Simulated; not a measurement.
## Te2Pt (P-3m1): the Drude term of Re ε in the infrared

Re ε of Te2Pt (P-3m1) along x at low photon energies is read from one computed spectrum; the carriers' damping was typed as γ = 0.1 eV. x, y and z are the Cartesian axes of the input cell.

It takes space group P-3m1 (No. 164, trigonal). The conventional cell has a = 4.010 Å, b = 4.010 Å, c = 5.201 Å, α = 90.00°, β = 90.00°, γ = 120.00°. Pt on site a has 6 Te at 2.66 Å as nearest neighbours. Te on site d is surrounded by 3 Pt at 2.66 Å.

Method: PBE, independent particles, k-mesh 12×12×7 with interpolation inside its cells, Gaussian parameter 0.15 eV.

Launch of the response step: `dft run input.yaml --threads 4 --pin off --max-ram 8192MiB --backend cpu --events-out ev --progress --plain --runs-dir out`. The run took 7.1 min, on 4 threads of Intel(R) Xeon(R) Platinum 8488C (Sapphire Rapids), on a shared host.

```tsv
photon energy E (eV)	wavelength (µm)	Re ε
0.25	4.96	-198.4
0.30	4.13	-129.4
0.35	3.54	-83.9
0.40	3.10	-52.3
0.50	2.48	-13.0
0.60	2.07	?
0.70	1.77	11.3
```

A Drude term over a constant background gives Re ε = ε_b − ωp²/(E² + γ²), linear in 1/(E² + γ²).

Working, on the rows shown:

| x = 1/(E² + γ²) (eV⁻²) | y = Re ε |
| --- | --- |
| 13.7931 | -198.4 |
| 10 | -129.4 |
| 7.54717 | -83.9 |
| 5.88235 | -52.3 |
| 3.84615 | -13 |
| 2 | 11.3 |

Means: x̄ = 7.1781, ȳ = -77.617. Σ(x − x̄)(y − ȳ) = -1656, Σ(x − x̄)² = 91.45. Slope = -1656 / 91.45 = -18.11; intercept = ȳ − slope · x̄ = 52.361. The line misses the rows shown by at most 4.8.

Fill in the last column of the withheld row.

At x = 2.7027 the line gives y = 3.4221. The run gave 6.4, so the interpolation is off by 3, 1.4 % of the range in the table.

Refitted with all rows, the slope is -18.21 and the intercept 53.474. These give ωp = √(−slope) = 4.27 eV, against 4.33 eV from the program's Fermi-surface sum, and a background ε_b = 53.5 from interband transitions. The cell comes from an older database entry, whose edges can be off by a per cent or so. The values come from a sum over the points of one k-mesh and carry its error, which is largest for Fermi-surface quantities. Spin-orbit coupling is left out.

[Logs are printed without paths, hosts, clocks, repeated set-up lines and the standing remarks that a program may print on its own settings, such as how far it seeks lower states.]
